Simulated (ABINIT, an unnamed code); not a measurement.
# Do two plane-wave codes agree on B2O3 (Cmc2_1)?, part 3 of 3

Wanted: a cross-check of GW on B2O3 (Cmc2_1) between programs and kinds of potentials.

ABINIT 10.8.3 and the unnamed code; LDA and many-body steps on it, plane waves. Known limits of the many-body steps: not at the basis limit; coarse k mesh.

So far. Step 6 (ABINIT, norm-conserving, contour deformation): Against G0W0 in ABINIT (3×3×2 mesh, 73 bands, screening to 114.3 eV, Godby-Needs plasmon pole), the gap moves by +0.011 eV. Step 7 (unnamed code, norm-conserving, Godby-Needs plasmon pole): Against G0W0 in ABINIT (3×3×2 mesh, 73 bands, screening to 114.3 eV, Godby-Needs plasmon pole), the gap moves by +0.070 eV.

**8. The unnamed code, PAW, contour deformation**

This step: G0W0 on LDA, plane waves, PAW.

File input.yaml:

```yaml
crystal:
  lattice:
    - [3.9086529575, -2.3092248122, 0.0]
    - [3.9086529575, 2.3092248122, 0.0]
    - [0.0, 0.0, 4.1334285]
  atoms:
    - { symbol: B, position: [0.32444873, 0.00555993, 0.43220547] }
    - { symbol: B, position: [0.67555127, 0.99444007, 0.93220547] }
    - { symbol: B, position: [0.00555993, 0.32444873, 0.93220547] }
    - { symbol: B, position: [0.99444007, 0.67555127, 0.43220547] }
    - { symbol: O, position: [0.24511893, 0.75488107, 0.49981437] }
    - { symbol: O, position: [0.75488107, 0.24511893, 0.99981437] }
    - { symbol: O, position: [0.66052302, 0.92112219, 0.58158635] }
    - { symbol: O, position: [0.33947698, 0.07887781, 0.08158635] }
    - { symbol: O, position: [0.92112219, 0.66052302, 0.08158635] }
    - { symbol: O, position: [0.07887781, 0.33947698, 0.58158635] }
kpoints:
  mp_grid: { grid: [3, 3, 2] }
hamiltonian:
  xc: lda
scf:
  occupations: { method: fixed }
gw:
  n_empty_bands: 49
  ecut_chi: 114.29
  qp_bands: [v2, c2]
  qp_kpoints: [[0.0, 0.0, 0.5], [0.0, 0.0, 0.0]]
  screening: { model: contour_deformation }
```

The run is started by

```sh
$ dft run input.yaml --threads 4 --pin off --max-ram 7372MiB --backend cpu --events-out ev --progress --plain --runs-dir out
```

Numbers of over 12 decimals in the logs are rounded to 6 here.

What it wrote:

```text
[...]
Crystal: 10 atoms, lattice volume = 74.616 Å³
Basis set: ecut = 420 eV, 1459 PW (Γ)
Bands: 34, of which v1, the nominal top of the filled ones, is band 24 counted from 1 (23 counted from 0)
Symmetry: 4 space group operations
[...]
k-points: 8 of 18
[...]
SCF iter   1: F=—  HF=-3940.532114 eV  |F-HF|=—  |Δ(HF+E_count)|=         —  Δρ=1.10e-2  dr2=6.98e-2  ethr=1.77e-3  ⟨swp⟩=4.4  Hψ=1054  notcnv=0  defer=58
[...]
SCF iter   7: F=-3940.510721 eV  HF=-3940.510721 eV  |F-HF|=1.51e-9  |Δ(HF+E_count)|=   5.02e-8  Δρ=4.59e-6  dr2=1.69e-8  ethr=2.08e-10  ⟨swp⟩=9.9  Hψ=1026  notcnv=0
SCF 1 converged in 7 iterations: F = -3940.510721 eV  dr2 = 1.69e-8
[...]
NSCF: frozen V_eff on 8 k-points
G₀W₀ screening: q 1/8
[... further progress lines ...]
[...]
SCF converged after 7 iterations
Free energy (F): -3940.510721 eV
[...]
Internal energy: -3940.510721 eV  (E = F + TS)
E sigma→0 (E₀):  -3940.510721 eV
Fermi energy:    5.573053 eV
[...]
--- Band table (eV; the first three rows and the last of 8) ---
  k-point 0: bands = [... 20 lower, 4.1802, 4.9682, 5.3001, 5.3285, 14.0056, 14.5653, 15.0869, 15.9300, ... 6 higher]
  k-point 1: bands = [... 20 lower, 4.7825, 4.7825, 5.5731, 5.5731, 14.4512, 14.4512, 16.0808, 16.0808, ... 6 higher]
  k-point 2: bands = [... 20 lower, 4.1691, 4.8996, 5.0544, 5.4002, 14.8327, 15.0146, 15.0737, 16.0717, ... 6 higher]
  k-point 7: bands = [... 20 lower, 4.4731, 4.4731, 5.1966, 5.1966, 14.8440, 14.8440, 15.4406, 15.4406, ... 6 higher]
--- G₀W₀: contour deformation, 4 samples at zero and on the imaginary axis and 0 off it, 18 q-points, 49 empty bands' worth ---
[...]
0    23      5.3001   -26.9416     5.1293   -20.9533  0.8151     4.4361     4.4410  root
     0    24      5.3285   -26.9950     4.8989   -21.3378  0.8154     4.5665     4.5703  root
     0    25     14.0056    -8.5043    -3.7560   -14.2690  0.8637    16.0338    16.0142  root
     0    26     14.5653    -7.4238    -4.0328   -14.1603  0.8580    17.3085    17.2690  root
     1    23      5.5731   -27.5524     5.1646   -21.6168  0.8147     4.7982     4.8021  root
     1    24      5.5731   -27.5524     5.1646   -21.6168  0.8147     4.7982     4.8021  root
     1    25     14.4512    -8.7376    -4.2822   -15.6955  0.8542    17.1665    17.1269  root
     1    26     14.4512    -8.7376    -4.2822   -15.6955  0.8542    17.1665    17.1269  root
```

The job ended after 3.6 s (4 threads of Intel Xeon 6975P-C (Granite Rapids), shared host; peak memory 0.45 GiB).

Numbers from this step:

```
G0W0 gap on the points computed : 11.21 eV
starting gap on the mesh        : 8.433 eV
Z at the valence top            : 0.8147
Z at the conduction bottom      : 0.8637
k of the valence top            : 0, 0, -0.5
k of the conduction bottom      : 0, 0, 0
gap by the linearised equation  : 11.24 eV
```

Against G0W0 in ABINIT (3×3×2 mesh, 73 bands, screening to 114.3 eV, contour deformation), the gap moves by −0.104 eV.

**9. The unnamed code, norm-conserving, contour deformation**

This step: G0W0 on LDA, plane waves, norm-conserving pseudopotentials.

Edit input.yaml of step 8 so:

```diff
@@ -20,2 +20,3 @@
   xc: lda
+  pseudopotentials: { kind: nc, accuracy: standard }
 scf:
@@ -28 +29,4 @@
   screening: { model: contour_deformation }
+  pair_densities: pseudo
+basis:
+  ecutwfc: 979.61
```

What it wrote:

```text
[...]
Crystal: 10 atoms, lattice volume = 74.616 Å³
Basis set: ecut = 979.61 eV, 5217 PW (Γ)
Bands: 34, of which v1, the nominal top of the filled ones, is band 24 counted from 1 (23 counted from 0)
Symmetry: 4 space group operations
[...]
k-points: 8 of 18
[...]
0    25     14.0346    -7.3647    -3.7507   -12.9464  0.8627    15.8817    15.8655  root
     0    26     14.5610    -6.7557    -3.9792   -13.1850  0.8579    17.0430    17.0111  root
     1    23      5.5546   -26.5906     5.1984   -20.3330  0.8157     4.4879     4.4954  root
     1    24      5.5546   -26.5906     5.1984   -20.3330  0.8157     4.4879     4.4954  root
     1    25     14.4562    -7.5024    -4.2379   -14.1033  0.8533    16.8495    16.8191  root
     1    26     14.4562    -7.5024    -4.2379   -14.1033  0.8533    16.8495    16.8191  root
[key lines of the parts left out:]
SCF converged after 8 iterations
Free energy (F): -3029.031536 eV
Fermi energy:    5.554570 eV
```

Wall time 7.7 s (4 threads); peak memory 0.7 GiB; 25 s of CPU time.

This step gave:

```yaml
g0w0_gap_on_the_points_computed: 11.37 eV
starting_gap_on_the_mesh: 8.480 eV
k_of_the_valence_top: 0, 0, -0.5
k_of_the_conduction_bottom: 0, 0, 0
gap_by_the_linearised_equation: 11.39 eV
```

Against G0W0 in ABINIT (3×3×2 mesh, 73 bands, screening to 114.3 eV, contour deformation), the gap moves by +0.054 eV.

**10. The runs together**

Times are wall times on the hardware named with each run, good to a factor of about two. A run's time includes the screening step that it read.

```
                                              run   mesh  bands  screening cutoff (eV)  DFT gap (eV)  gap on the mesh (eV)  direct (eV)  ε∞ used   time
ABINIT, norm-conserving, Godby-Needs plasmon pole  3×3×2     73                  114.3         8.480                11.305       11.530     2.92      -
     ABINIT, norm-conserving, contour deformation  3×3×2     73                  114.3         8.480                11.316       11.537     2.92      -
unnamed code, norm-conserving, Godby-Needs plasmon pole  3×3×2     73                 114.29         8.480                11.375            -     2.93  5.5 s
                unnamed, PAW, contour deformation  3×3×2     73                 114.29         8.433                11.212            -     2.95  3.6 s
    unnamed, norm-conserving, contour deformation  3×3×2     73                 114.29         8.480                11.370            -     2.93  7.7 s
```

**11. Results**

| Quantity | Value |
| --- | --- |
| ABINIT, norm-conserving, Godby-Needs plasmon pole | 11.305 eV |
| ABINIT, norm-conserving, contour deformation | 11.316 eV |
| unnamed code, norm-conserving, Godby-Needs plasmon pole | 11.375 eV |
| unnamed code, PAW, contour deformation | 11.212 eV |
| unnamed code, norm-conserving, contour deformation | 11.370 eV |
| known limits | not at the basis limit; coarse k mesh |

In words: unnamed code, norm-conserving, Godby-Needs plasmon pole lies +0.070 eV from ABINIT, norm-conserving, Godby-Needs plasmon pole; the starts differ by −0.0004 eV and the shifts by +0.071 eV. The unnamed code solves the quasiparticle equation for its root while ABINIT linearises it; linearised, the unnamed code gives 11.393 eV, +0.088 eV from ABINIT. The unnamed code, PAW, contour deformation lies −0.104 eV from ABINIT, norm-conserving, contour deformation; the starts differ by −0.048 eV and the shifts by −0.056 eV. The unnamed code solves the quasiparticle equation for its root while ABINIT linearises it; linearised, the unnamed code gives 11.236 eV, −0.080 eV from ABINIT. The unnamed code, norm-conserving, contour deformation lies +0.054 eV from ABINIT, norm-conserving, contour deformation; the starts differ by −0.0004 eV and the shifts by +0.055 eV. The unnamed code solves the quasiparticle equation for its root while ABINIT linearises it; linearised, the unnamed code gives 11.394 eV, +0.078 eV from ABINIT. Rows with PAW differ in potentials and in the treatment of core-valence exchange; only pairs with norm-conserving files and the same frequency model test the programs themselves. The unnamed code builds its density on the GW mesh itself and its time holds the whole chain; ABINIT read a density from a denser mesh. Bands and cutoff are finite, so the gap is not at the basis limit. The miss can reach some tenths of an eV and take either sign; the mesh is an error of its own. In the G0W0 runs levels were corrected at 2 k points alone, so a gap called «on the mesh» is the least over those, and an edge elsewhere would be missed. Mesh or cutoff lie under what a gap needs, so these runs test behaviour and cost; their gaps are not to be quoted. The 3×3×2 mesh is coarse for this cell (its supercell is 8 Å along the shortest edge). The RPA ε∞ on it, from the LDA start, is 2.87, 2.90 and 3.01; such meshes misread the long-range screening, most where the gap is narrow.

[Paths, hosts, dates, memory and timing lines, banners, echoed tables and standing remarks are left out of the program output.]

[Logs are printed without paths, hosts, clocks, repeated set-up lines and the standing remarks that a program may print on its own settings, such as how far it seeks lower states.]

[Runs of the session that timed out or met a known fault of the program may be left out.]

[Hosts, paths, dates, database ids (printed as entryN), source tags and the programs' standing remarks are cut or masked in the printed files.]

[G0W0 gaps are taken among the corrected bands and points alone; a level outside them can change the order at an edge.]

[Where the unnamed code stands beside ABINIT at settings called matched, ABINIT's density can come from a denser mesh and the files from another edition; pairs whose starting gaps differed by over 0.03 eV were left out, so agreement reads better than it is.]
